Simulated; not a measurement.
# Direct or indirect: WSeS sheet (P3m1)

```
W Se S
1.0
     3.25191    0.00000    0.00000
    -1.62596    2.81624    0.00000
     0.00000    0.00000   30.27682
W Se S
1 1 1
Direct
  0.00000 0.00000 0.31390
  0.33333 0.66667 0.37048
  0.33333 0.66667 0.26312
```

Method: PBE, independent particles, without spin-orbit coupling, line width 0.1 eV (Gaussian). The band structure gives a fundamental gap of 1.70 eV. The spectrum of vertical transitions near the edge:

| E (eV) | absorbance (%), E ∥ xy |
| --- | --- |
| 1.20 | 0.00 |
| 1.32 | 0.00 |
| 1.44 | 0.00 |
| 1.56 | 0.13 |
| 1.68 | 1.78 |
| 1.80 | 4.08 |
| 1.92 | 4.32 |
| 2.04 | 4.28 |
| 2.16 | 4.31 |
| 2.28 | 4.47 |
| 2.40 | 6.58 |
| 2.52 | 14.94 |
| 2.64 | 17.08 |
| 2.76 | 16.28 |
| 2.88 | 15.33 |

(1) Is the gap direct or indirect, and about where do vertical transitions set in?

## Answers

(1) Direct: the band path has its least direct gap at the fundamental one, 1.70 eV, and the curves rise from there. Lines are broadened by 0.1 eV, which spreads the edge.

Note: cells built here by substitution need not match a known phase.

Wall times of the underlying runs (PBE, WSeS, 3 atoms, k-mesh 8×8×1, cutoff 420 eV), all on 4 threads of Arm Neoverse V2, shared host:

| run | dense mesh | wall time |
| --- | --- | --- |
| cell relaxation | – | 9.1 s |
| SCF and bands | – | 6 s |
| SCF and optical response | 21×21×1 | 64 s |

[Logs are printed without paths, hosts, clocks, repeated set-up lines and the standing remarks that a program may print on its own settings, such as how far it seeks lower states.]
